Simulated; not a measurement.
# Al2O3 (R-3c): Rb_Al, q = 0

One charge state (0) of a substitutional impurity in Al2O3 (R-3c), run in a cell of 80 host atoms with 1 Al taken out and 1 Rb put in.

Program: an electronic-structure code. Level of theory: plane-wave PAW DFT, PBEsol; relaxation and single points of a defect supercell. Results are calculated unless marked as measured.

**1. The structure**

The cell holds 80 atoms: 31 Al, 1 Rb and 48 O. Cell: a = 10.278 Å, b = 10.278 Å, c = 10.278 Å, α = 55.3°, β = 55.3°, γ = 55.3°. It derives from Al2O3 (space group R-3c). Nearest the centre at fractional (0.426, 0.426, 0.426): Rb2 at 0.00 Å, O49 at 1.86 Å, O20 at 1.86 Å, O26 at 1.86 Å, O47 at 1.97 Å, O25 at 1.97 Å, O18 at 1.97 Å, Al1 at 2.66 Å.

The host's dielectric constants go in as inputs: (3.29, 3.29, 3.26) for the electrons alone, (9.66, 9.66, 11.75) with the ions, from a response run on this crystal (DFPT, PBEsol) at that run's own cell.

The cell's shortest repeat is 9.5 Å.

**2. Relaxation, PBEsol**

Random displacements of about 0.05 Å break the site symmetry at the start, so that the relaxation can reach a distorted minimum if there is one. Forces are taken at one point at (¼, ¼, ¼).

File q0.relax/input.yaml:

```yaml
crystal:
  lattice:
    - [4.77330533, 2.75586912, 8.67524507]
    - [-4.77330533, 2.75586912, 8.67524507]
    - [0.0, -5.51173823, 8.67524507]
  atoms:
    - { symbol: Al, position: [0.3239766, 0.3239766, 0.3239766] }
    - { symbol: Rb, position: [0.4260234, 0.4260234, 0.4260234] }
    - { symbol: Al, position: [0.0739766, 0.0739766, 0.0739766] }
    - { symbol: Al, position: [0.1760234, 0.1760234, 0.1760234] }
    - { symbol: O, position: [0.22208415, 0.02791585, 0.375] }
    - { symbol: O, position: [0.47208415, 0.125, 0.27791585] }
    - { symbol: O, position: [0.02791585, 0.375, 0.22208415] }
    - { symbol: O, position: [0.375, 0.22208415, 0.02791585] }
    - { symbol: O, position: [0.125, 0.27791585, 0.47208415] }
    - { symbol: O, position: [0.27791585, 0.47208415, 0.125] }
    - { symbol: Al, position: [0.3239766, 0.3239766, 0.8239766] }
    - { symbol: Al, position: [0.4260234, 0.4260234, 0.9260234] }
    - { symbol: Al, position: [0.0739766, 0.0739766, 0.5739766] }
    - { symbol: Al, position: [0.1760234, 0.1760234, 0.6760234] }
    - { symbol: O, position: [0.22208415, 0.02791585, 0.875] }
    - { symbol: O, position: [0.47208415, 0.125, 0.77791585] }
    - { symbol: O, position: [0.02791585, 0.375, 0.72208415] }
    - { symbol: O, position: [0.375, 0.22208415, 0.52791585] }
    - { symbol: O, position: [0.125, 0.27791585, 0.97208415] }
    - { symbol: O, position: [0.27791585, 0.47208415, 0.625] }
    - { symbol: Al, position: [0.3239766, 0.8239766, 0.3239766] }
    - { symbol: Al, position: [0.4260234, 0.9260234, 0.4260234] }
    - { symbol: Al, position: [0.0739766, 0.5739766, 0.0739766] }
    - { symbol: Al, position: [0.1760234, 0.6760234, 0.1760234] }
    - { symbol: O, position: [0.22208415, 0.52791585, 0.375] }
    - { symbol: O, position: [0.47208415, 0.625, 0.27791585] }
    - { symbol: O, position: [0.02791585, 0.875, 0.22208415] }
    - { symbol: O, position: [0.375, 0.72208415, 0.02791585] }
    - { symbol: O, position: [0.125, 0.77791585, 0.47208415] }
    - { symbol: O, position: [0.27791585, 0.97208415, 0.125] }
    - { symbol: Al, position: [0.3239766, 0.8239766, 0.8239766] }
    - { symbol: Al, position: [0.4260234, 0.9260234, 0.9260234] }
    - { symbol: Al, position: [0.0739766, 0.5739766, 0.5739766] }
    - { symbol: Al, position: [0.1760234, 0.6760234, 0.6760234] }
    - { symbol: O, position: [0.22208415, 0.52791585, 0.875] }
    - { symbol: O, position: [0.47208415, 0.625, 0.77791585] }
    - { symbol: O, position: [0.02791585, 0.875, 0.72208415] }
    - { symbol: O, position: [0.375, 0.72208415, 0.52791585] }
    - { symbol: O, position: [0.125, 0.77791585, 0.97208415] }
    - { symbol: O, position: [0.27791585, 0.97208415, 0.625] }
    - { symbol: Al, position: [0.8239766, 0.3239766, 0.3239766] }
    - { symbol: Al, position: [0.9260234, 0.4260234, 0.4260234] }
    - { symbol: Al, position: [0.5739766, 0.0739766, 0.0739766] }
    - { symbol: Al, position: [0.6760234, 0.1760234, 0.1760234] }
    - { symbol: O, position: [0.72208415, 0.02791585, 0.375] }
    - { symbol: O, position: [0.97208415, 0.125, 0.27791585] }
    - { symbol: O, position: [0.52791585, 0.375, 0.22208415] }
    - { symbol: O, position: [0.875, 0.22208415, 0.02791585] }
    - { symbol: O, position: [0.625, 0.27791585, 0.47208415] }
    - { symbol: O, position: [0.77791585, 0.47208415, 0.125] }
    - { symbol: Al, position: [0.8239766, 0.3239766, 0.8239766] }
    - { symbol: Al, position: [0.9260234, 0.4260234, 0.9260234] }
    - { symbol: Al, position: [0.5739766, 0.0739766, 0.5739766] }
    - { symbol: Al, position: [0.6760234, 0.1760234, 0.6760234] }
    - { symbol: O, position: [0.72208415, 0.02791585, 0.875] }
    - { symbol: O, position: [0.97208415, 0.125, 0.77791585] }
    - { symbol: O, position: [0.52791585, 0.375, 0.72208415] }
    - { symbol: O, position: [0.875, 0.22208415, 0.52791585] }
    - { symbol: O, position: [0.625, 0.27791585, 0.97208415] }
    - { symbol: O, position: [0.77791585, 0.47208415, 0.625] }
    - { symbol: Al, position: [0.8239766, 0.8239766, 0.3239766] }
    - { symbol: Al, position: [0.9260234, 0.9260234, 0.4260234] }
    - { symbol: Al, position: [0.5739766, 0.5739766, 0.0739766] }
    - { symbol: Al, position: [0.6760234, 0.6760234, 0.1760234] }
    - { symbol: O, position: [0.72208415, 0.52791585, 0.375] }
    - { symbol: O, position: [0.97208415, 0.625, 0.27791585] }
    - { symbol: O, position: [0.52791585, 0.875, 0.22208415] }
    - { symbol: O, position: [0.875, 0.72208415, 0.02791585] }
    - { symbol: O, position: [0.625, 0.77791585, 0.47208415] }
    - { symbol: O, position: [0.77791585, 0.97208415, 0.125] }
    - { symbol: Al, position: [0.8239766, 0.8239766, 0.8239766] }
    - { symbol: Al, position: [0.9260234, 0.9260234, 0.9260234] }
    - { symbol: Al, position: [0.5739766, 0.5739766, 0.5739766] }
    - { symbol: Al, position: [0.6760234, 0.6760234, 0.6760234] }
    - { symbol: O, position: [0.72208415, 0.52791585, 0.875] }
    - { symbol: O, position: [0.97208415, 0.625, 0.77791585] }
    - { symbol: O, position: [0.52791585, 0.875, 0.72208415] }
    - { symbol: O, position: [0.875, 0.72208415, 0.52791585] }
    - { symbol: O, position: [0.625, 0.77791585, 0.97208415] }
    - { symbol: O, position: [0.77791585, 0.97208415, 0.625] }
  host:
    repeats: [2, 2, 2]
    atoms:
      - { symbol: Al, position: [0.6479532, 0.6479532, 0.6479532] }
      - { symbol: Al, position: [0.8520468, 0.8520468, 0.8520468] }
      # ... 8 more atoms of the perfect host
basis:
  ecutwfc: 420
  xc_grid: 2
hamiltonian:
  xc: pbesol
  pseudopotentials: { kind: paw, paw: { folder: soft_1 }, xc_functional: pbe }
kpoints:
  mp_grid: { grid: [1, 1, 1], shift: [0.25, 0.25, 0.25] }
scf:
  occupations: { method: fixed }
  max_iter: 60
output:
  forces: true
  charged_corrections:
    epsilon: [3.29, 3.29, 3.26]
    static_epsilon: [9.66, 9.66, 11.75]
    defect_position: [0.426023, 0.426023, 0.426023]
relax:
  f_tol: 0.02
  max_steps: 80
  random_displacement: { amplitude: 0.05, seed: 1598 }
checkpoint:
  write: "../q0.relax.run"
  compress: false
  write_wavefunctions: true
  write_every: 100000
```

The run is started by

```
dft run input.yaml --threads 4 --pin off --max-ram 7536MiB --backend cpu --events-out ev --progress --plain --runs-dir out
```

Numbers of over 12 decimals in the logs are rounded to 6 here.

The log of the run:

```text
[... repeated set-up lines and file paths are left out, and long positions are rounded to six places ...]
Engine: dft, aarch64-unknown-linux-gnu
Pseudopotentials: kind: paw
Pseudopotential: Al, paw, valence charge 3, recommended cutoff 420 eV (normal), soft_1/Al.paw
Pseudopotential: Rb, paw, valence charge 9, recommended cutoff 420 eV (normal), soft_1/Rb.paw
Pseudopotential: O, paw, valence charge 6, recommended cutoff 420 eV (normal), soft_1/O.paw
Functional definition: PBEsol
  exchange = pbesol_x
  correlation = pbesol_c
Crystal: 80 atoms, lattice volume = 684.717 Å³
Basis set: ecut = 420 eV, 13355 PW (Γ), exchange–correlation on 144×144×144 points (8 copies of the dense FFT grid, shifted against one another)
Bands: 275, of which v1, the nominal top of the filled ones, is band 195 counted from 1 (194 counted from 0)
Symmetry: 1 space group operations
k-points: 1
Non-local potential: Al, projectors of the file, l = 0: 2, l = 1: 2, l = 2: 1
Non-local potential: Rb, projectors of the file, l = 0: 3, l = 1: 2, l = 2: 2
Non-local potential: O, projectors of the file, l = 0: 2, l = 1: 2, l = 2: 1
PAW form: soft (Blöchl's): semilocal exchange-correlation on the pseudo side does not see the compensation charge
PAW frozen core: Al, regenerated for the run's functional, and the local potential with it (the file was generated under x = pbe(κ = 0.804, μ = 0.219515), c = pbe(β = 0.066725))
PAW frozen core: Rb, regenerated for the run's functional, and the local potential with it (the file was generated under x = pbe(κ = 0.804, μ = 0.219515), c = pbe(β = 0.066725))
PAW frozen core: O, regenerated for the run's functional, and the local potential with it (the file was generated under x = pbe(κ = 0.804, μ = 0.219515), c = pbe(β = 0.066725))
PAW one-centre angular grid: Al, 110 points (default); XC on 64 Gauss nodes
PAW one-centre angular grid: Rb, 110 points (default); XC on 64 Gauss nodes
PAW one-centre angular grid: O, 110 points (default); XC on 64 Gauss nodes
Initial density: superposition of atomic densities (chi_scale 0.1, normalization cell, long waves kept (reshape's long-wave potential 0.18 eV rms))
Initial wavefunctions: pseudopotential atomic-orbital guess
Functional: x = pbesol(κ = 0.804, μ = 0.123457), c = pbesol(β = 0.046)
SCF iter   1: F=—  HF=-46529.154009 eV  |F-HF|=—  |Δ(HF+E_count)|=         —  Δρ=1.18e-1  dr2=1.05e2  ethr=3.10e-3  ⟨swp⟩=5.0  Hψ=1130  notcnv=0  defer=77
preconditioner: auto → Resta (q_TF=auto, 2.484 Å⁻¹)  ε∞=3.4  [insulator: Δε(μ)=0.110 eV  Ē_g=18.200 eV  n_scr=174 (ndim 8)  ℏωp=28.0 eV  f_vac=0.000  ε∞_Penn≈3.4]
SCF iter   2: F=—  HF=-46502.699104 eV  |F-HF|=—  |Δ(HF+E_count)|=    2.65e1  Δρ=5.32e-2  dr2=1.52e1  ethr=3.10e-3  ⟨swp⟩=3.0  Hψ=487  notcnv=0  defer=78
SCF iter   3: F=—  HF=-46502.609839 eV  |F-HF|=—  |Δ(HF+E_count)|=   8.93e-2  Δρ=4.49e-2  dr2=1.08e1  ethr=3.10e-3  ⟨swp⟩=3.0  Hψ=480  notcnv=0  defer=78
SCF iter   4: F=—  HF=-46500.260733 eV  |F-HF|=—  |Δ(HF+E_count)|=    2.35e0  Δρ=2.33e-2  dr2=2.86e0  ethr=2.77e-3  ⟨swp⟩=2.0  Hψ=287  notcnv=0  defer=78
SCF iter   5: F=—  HF=-46501.953370 eV  |F-HF|=—  |Δ(HF+E_count)|=    1.69e0  Δρ=4.22e-2  dr2=1.07e1  ethr=7.33e-4  ⟨swp⟩=3.0  Hψ=483  notcnv=0  defer=78  recentre
SCF iter   6: F=—  HF=-46499.941990 eV  |F-HF|=—  |Δ(HF+E_count)|=    2.01e0  Δρ=1.52e-2  dr2=1.25e0  ethr=7.33e-4  ⟨swp⟩=3.0  Hψ=481  notcnv=0  defer=78
SCF iter   7: F=—  HF=-46500.245167 eV  |F-HF|=—  |Δ(HF+E_count)|=   3.03e-1  Δρ=2.79e-2  dr2=4.47e0  ethr=3.19e-4  ⟨swp⟩=3.0  Hψ=481  notcnv=0  defer=78  recentre
SCF iter   8: F=—  HF=-46499.897256 eV  |F-HF|=—  |Δ(HF+E_count)|=   3.48e-1  Δρ=1.19e-2  dr2=7.40e-1  ethr=3.19e-4  ⟨swp⟩=3.0  Hψ=400  notcnv=0  defer=78
SCF iter   9: F=—  HF=-46499.853701 eV  |F-HF|=—  |Δ(HF+E_count)|=   4.36e-2  Δρ=2.22e-3  dr2=2.05e-2  ethr=1.90e-4  ⟨swp⟩=2.0  Hψ=203  notcnv=0  defer=78
SCF iter  10: F=—  HF=-46499.858992 eV  |F-HF|=—  |Δ(HF+E_count)|=   5.29e-3  Δρ=1.28e-2  dr2=1.02e0  ethr=5.26e-6  ⟨swp⟩=2.0  Hψ=399  notcnv=0  defer=78
SCF iter  11: F=—  HF=-46499.884077 eV  |F-HF|=—  |Δ(HF+E_count)|=   2.51e-2  Δρ=1.19e-2  dr2=8.67e-1  ethr=5.26e-6  ⟨swp⟩=2.0  Hψ=399  notcnv=0  defer=78
SCF iter  12: F=—  HF=-46499.871052 eV  |F-HF|=—  |Δ(HF+E_count)|=   1.30e-2  Δρ=1.08e-2  dr2=7.24e-1  ethr=5.26e-6  ⟨swp⟩=1.0  Hψ=283  notcnv=0  defer=77
SCF iter  13: F=—  HF=-46499.854103 eV  |F-HF|=—  |Δ(HF+E_count)|=   1.69e-2  Δρ=4.17e-3  dr2=8.61e-2  ethr=5.26e-6  ⟨swp⟩=2.0  Hψ=398  notcnv=0  defer=77
SCF iter  14: F=—  HF=-46499.853234 eV  |F-HF|=—  |Δ(HF+E_count)|=   8.69e-4  Δρ=2.78e-3  dr2=4.86e-2  ethr=5.26e-6  ⟨swp⟩=2.0  Hψ=203  notcnv=0  defer=77
SCF iter  15: F=—  HF=-46499.852850 eV  |F-HF|=—  |Δ(HF+E_count)|=   3.84e-4  Δρ=4.39e-4  dr2=7.82e-4  ethr=5.26e-6  ⟨swp⟩=1.0  Hψ=202  notcnv=0  defer=74
SCF iter  16: F=—  HF=-46499.853325 eV  |F-HF|=—  |Δ(HF+E_count)|=   4.76e-4  Δρ=5.17e-4  dr2=1.23e-3  ethr=2.00e-7  ⟨swp⟩=1.0  Hψ=202  notcnv=0  defer=74
SCF iter  17: F=—  HF=-46499.853310 eV  |F-HF|=—  |Δ(HF+E_count)|=   1.57e-5  Δρ=3.68e-4  dr2=7.60e-4  ethr=2.00e-7  ⟨swp⟩=1.0  Hψ=202  notcnv=0  defer=74
SCF iter  18: F=—  HF=-46499.853303 eV  |F-HF|=—  |Δ(HF+E_count)|=   6.81e-6  Δρ=1.45e-4  dr2=1.07e-4  ethr=1.95e-7  ⟨swp⟩=1.0  Hψ=202  notcnv=0  defer=74
SCF iter  19: F=—  HF=-46499.853302 eV  |F-HF|=—  |Δ(HF+E_count)|=   1.24e-6  Δρ=7.17e-5  dr2=2.37e-5  ethr=2.74e-8  ⟨swp⟩=1.0  Hψ=202  notcnv=0  defer=74
SCF iter  20: F=—  HF=-46499.853301 eV  |F-HF|=—  |Δ(HF+E_count)|=   1.97e-7  Δρ=6.49e-5  dr2=2.49e-5  ethr=6.07e-9  ⟨swp⟩=1.0  Hψ=202  notcnv=0  defer=74
SCF iter  21: F=-46499.853297 eV  HF=-46499.853301 eV  |F-HF|=3.97e-6  |Δ(HF+E_count)|=   1.53e-7  Δρ=2.85e-5  dr2=4.68e-6  ethr=2.56e-9  ⟨swp⟩=2.0  Hψ=627  notcnv=0
SCF 1 converged in 21 iterations: F = -46499.853297 eV  dr2 = 4.68e-6
  greatest PAW one-centre occupation: 0.987 electrons in one spin orbital (limit 2), on the Rb atom at site 1 (counted from 0), in its partial waves of l = 0
relax step   1: F+E_penalty+E_count = -46499.85329737 eV  Δ(F+E_penalty+E_count) = +0.000e0 eV  max|allowed force component| = 9.729e0 eV/Å  Δτ_max = 0.0000 Å  (21 SCF iters, dr2 threshold 1.00e-5 eV, accepted)
[... the SCF cycles and remarks between the steps are left out from here to the last step ...]
relax step   2: F+E_penalty+E_count = -46507.18257680 eV  Δ(F+E_penalty+E_count) = -7.329e0 eV  max|allowed force component| = 4.112e0 eV/Å  Δτ_max = 0.1960 Å  (17 SCF iters, dr2 threshold 1.00e-4 eV, accepted)
relax step   3: F+E_penalty+E_count = -46510.18882051 eV  Δ(F+E_penalty+E_count) = -3.006e0 eV  max|allowed force component| = 1.181e0 eV/Å  Δτ_max = 0.1960 Å  (16 SCF iters, dr2 threshold 1.00e-4 eV, accepted)
relax step   4: F+E_penalty+E_count = -46510.76954091 eV  Δ(F+E_penalty+E_count) = -5.807e-1 eV  max|allowed force component| = 4.326e-1 eV/Å  Δτ_max = 0.2000 Å  (17 SCF iters, dr2 threshold 1.00e-4 eV, accepted)
relax step   5: F+E_penalty+E_count = -46510.73150603 eV  Δ(F+E_penalty+E_count) = +3.803e-2 eV  max|allowed force component| = 2.031e0 eV/Å  Δτ_max = 0.2000 Å  (10 SCF iters, dr2 threshold 1.54e-5 eV, rejected (line search))
relax step   6: F+E_penalty+E_count = -46510.91001314 eV  Δ(F+E_penalty+E_count) = -1.405e-1 eV  max|allowed force component| = 6.926e-1 eV/Å  Δτ_max = 0.0748 Å  (19 SCF iters, accepted)
relax step   7: F+E_penalty+E_count = -46510.92714533 eV  Δ(F+E_penalty+E_count) = -1.713e-2 eV  max|allowed force component| = 5.226e-1 eV/Å  Δτ_max = 0.1000 Å  (9 SCF iters, dr2 threshold 6.44e-5 eV, accepted)
relax step   8: F+E_penalty+E_count = -46510.94194746 eV  Δ(F+E_penalty+E_count) = -1.480e-2 eV  max|allowed force component| = 8.837e-2 eV/Å  Δτ_max = 0.0434 Å  (10 SCF iters, dr2 threshold 1.00e-4 eV, accepted)
relax step   9: F+E_penalty+E_count = -46510.94428851 eV  Δ(F+E_penalty+E_count) = -2.341e-3 eV  max|allowed force component| = 3.645e-2 eV/Å  Δτ_max = 0.0098 Å  (10 SCF iters, dr2 threshold 4.88e-7 eV, accepted)
relax step  10: F+E_penalty+E_count = -46510.94510931 eV  Δ(F+E_penalty+E_count) = -8.208e-4 eV  max|allowed force component| = 3.260e-2 eV/Å  Δτ_max = 0.0082 Å  (10 SCF iters, accepted)
relax step  11: F+E_penalty+E_count = -46510.94498046 eV  Δ(F+E_penalty+E_count) = +1.289e-4 eV  max|allowed force component| = 5.074e-2 eV/Å  Δτ_max = 0.0054 Å  (13 SCF iters, rejected (line search))
SCF iter   1: F=—  HF=-46510.946262 eV  |F-HF|=—  |Δ(HF+E_count)|=         —  Δρ=2.26e-3  dr2=4.33e-2  ethr=1.92e-4  ⟨swp⟩=3.0  Hψ=342  notcnv=0  defer=77
SCF iter   2: F=—  HF=-46511.007510 eV  |F-HF|=—  |Δ(HF+E_count)|=   6.12e-2  Δρ=1.44e-2  dr2=1.76e0  ethr=1.11e-5  ⟨swp⟩=3.0  Hψ=435  notcnv=0  defer=78
SCF iter   3: F=—  HF=-46510.946782 eV  |F-HF|=—  |Δ(HF+E_count)|=   6.07e-2  Δρ=1.61e-3  dr2=2.14e-2  ethr=1.11e-5  ⟨swp⟩=3.0  Hψ=392  notcnv=0  defer=78
SCF iter   4: F=—  HF=-46510.945067 eV  |F-HF|=—  |Δ(HF+E_count)|=   1.71e-3  Δρ=4.34e-4  dr2=1.46e-3  ethr=5.48e-6  ⟨swp⟩=2.0  Hψ=200  notcnv=0  defer=77
SCF iter   5: F=—  HF=-46510.945035 eV  |F-HF|=—  |Δ(HF+E_count)|=   3.16e-5  Δρ=4.58e-4  dr2=1.73e-3  ethr=3.73e-7  ⟨swp⟩=2.0  Hψ=351  notcnv=0  defer=76
SCF iter   6: F=—  HF=-46510.944958 eV  |F-HF|=—  |Δ(HF+E_count)|=   7.75e-5  Δρ=2.18e-4  dr2=3.99e-4  ethr=3.73e-7  ⟨swp⟩=2.0  Hψ=202  notcnv=0  defer=76
SCF iter   7: F=—  HF=-46510.944947 eV  |F-HF|=—  |Δ(HF+E_count)|=   1.07e-5  Δρ=8.68e-5  dr2=6.35e-5  ethr=1.02e-7  ⟨swp⟩=2.0  Hψ=200  notcnv=0  defer=76
SCF iter   8: F=—  HF=-46510.945397 eV  |F-HF|=—  |Δ(HF+E_count)|=   4.50e-4  Δρ=4.95e-5  dr2=2.08e-5  ethr=1.63e-8  ⟨swp⟩=2.0  Hψ=200  notcnv=0  defer=76
SCF iter   9: F=—  HF=-46510.945395 eV  |F-HF|=—  |Δ(HF+E_count)|=   1.81e-6  Δρ=1.39e-5  dr2=1.66e-6  ethr=5.34e-9  ⟨swp⟩=1.0  Hψ=199  notcnv=0  defer=76
SCF iter  10: F=—  HF=-46510.945395 eV  |F-HF|=—  |Δ(HF+E_count)|=   1.44e-7  Δρ=3.87e-6  dr2=1.14e-7  ethr=4.26e-10  ⟨swp⟩=2.0  Hψ=349  notcnv=0  defer=76
SCF iter  11: F=-46510.945395 eV  HF=-46510.945395 eV  |F-HF|=2.83e-8  |Δ(HF+E_count)|=   7.94e-9  Δρ=2.00e-6  dr2=3.14e-8  ethr=2.56e-11  ⟨swp⟩=4.0  Hψ=670  notcnv=0
SCF 12 converged in 11 iterations: F = -46510.945395 eV  dr2 = 3.14e-8
relax step  12: F+E_penalty+E_count = -46510.94539508 eV  Δ(F+E_penalty+E_count) = -2.858e-4 eV  max|allowed force component| = 1.487e-2 eV/Å  Δτ_max = 0.0026 Å  (11 SCF iters, accepted)
NSCF: frozen V_eff on 1 k-points
the band table was solved once a step of the walk had ended and its energy, with any forces and stress, was formed, with the checks that follow a solve (1433 applications of the Hamiltonian). They found nothing against the state; [...]
SCF converged after 11 iterations
Free energy (F): -46510.945395 eV
Harris-Foulkes:  -46510.945395 eV  (|F-HF|=2.83e-8)
Internal energy: -46510.945395 eV  (E = F + TS)
E sigma→0 (E₀):  -46510.945395 eV
Fermi energy:    8.430463 eV
--- Per-component energies (eV) ---
  E_band       = 491.082577
  E_kinetic    = 9270.822646
  E_local      = -15908.585935  (includes V_loc(G=0)·N_el)
  E_nonlocal   = 3016.268688
  E_hartree    = 5949.886540
  E_xc         = -4771.062802
  E_vxc        = -5520.975774  (∫ρ·V_xc dr)
  E_paw        = -24298.334188  (= ΣΔE_a)
  E_vpaw       = -2266.257795  (= ΣTr[D̂ρ^β])
  E_aug_tail   = 0.037957  (compensation charges beyond the density's cutoff)
  E_ewald      = -19772.389104
  E_core_change = 2.410802  (= ΣΔE_core)
  E_smearing   = -0.000000  (= −TS)
  E_closure    = -0.000000  (closes the sum)
  Σ components = -46510.945395   (vs F -46510.945395, Δ=0.00e0)
--- Forces (eV/Å), atoms counted from 1 ---
  atom   1  Al    -0.00120914     0.00188010     0.00303210
  atom   2  Rb    -0.00946091     0.01486582     0.00116466
  [... 15 atoms left out ...]
  atom  18  O     -0.00250036     0.00338386     0.00602648
  [... 1 atom left out ...]
  atom  20  O      0.00860488     0.00110087    -0.00226262
  [... 4 atoms left out ...]
  atom  25  O     -0.00008880     0.00203513     0.00088835
  atom  26  O     -0.00482225     0.00322880    -0.00327214
  [... 20 atoms left out ...]
  atom  47  O      0.00085632    -0.00161095    -0.00197258
  [... 1 atom left out ...]
  atom  49  O     -0.00439836    -0.00267816    -0.00084245
  [... 3 atoms left out ...]
  atom  53  Al    -0.00062236    -0.00040738     0.00387549
  [... 9 atoms left out ...]
  atom  63  Al     0.00293613     0.00555604    -0.00616744
  [... 17 atoms left out ...]
  max |Σ_I F_I| component: 8.47e-5 eV/Å
--- Band table (eV) ---
  k-point 0: bands = ["-15.8461", "-11.4349", "-11.0341", "-10.8284", [... 267 left out ...] "20.6631", "20.7234", "20.7870", "20.8384"]
--- Relaxed structure (12 steps of the walk, 10 accepted, 0 SCFs on fresh bases) ---
  F+E_penalty+E_count = -46510.94539508 eV   max|allowed force component| = 1.487e-2 eV/Å
  atoms:
    - { symbol: Al, position: [0.329819, 0.328112, 0.328943] }
    - { symbol: Rb, position: [0.466363, 0.430530, 0.447711] }
    [... 15 atoms left out ...]
    - { symbol: O, position: [0.378162, 0.201400, 0.531430] }
    [... 1 atom left out ...]
    - { symbol: O, position: [0.232411, 0.480837, 0.666265] }
    [... 4 atoms left out ...]
    - { symbol: O, position: [0.209518, 0.529688, 0.376976] }
    - { symbol: O, position: [0.467813, 0.674286, 0.233317] }
    [... 20 atoms left out ...]
    - { symbol: O, position: [0.531858, 0.376080, 0.202950] }
    [... 1 atom left out ...]
    - { symbol: O, position: [0.684649, 0.214642, 0.476703] }
    [... 3 atoms left out ...]
    - { symbol: Al, position: [0.572452, 0.062585, 0.575273] }
    [... 9 atoms left out ...]
    - { symbol: Al, position: [0.569634, 0.573899, 0.071180] }
    [... 17 atoms left out ...]
```

Run time: 1.8 min. Hardware: 4 threads of Arm Neoverse V2, shared host; peak memory 1.4 GiB; 6.6 min of CPU time.

(Part 1 of 2 ends here.)

[Logs are printed without paths, hosts, clocks, repeated set-up lines and the standing remarks that a program may print on its own settings, such as how far it seeks lower states.]

[Hosts, paths, dates, database ids (printed as entryN), source tags and the programs' standing remarks are cut or masked in the printed files.]

[A defect's name tells the site on which it was built; relaxed atoms can leave that site.]

[For some hosts the program warned that the k-mesh of the response run may be too coarse for force constants and the static dielectric constant; such warnings are not shown here.]
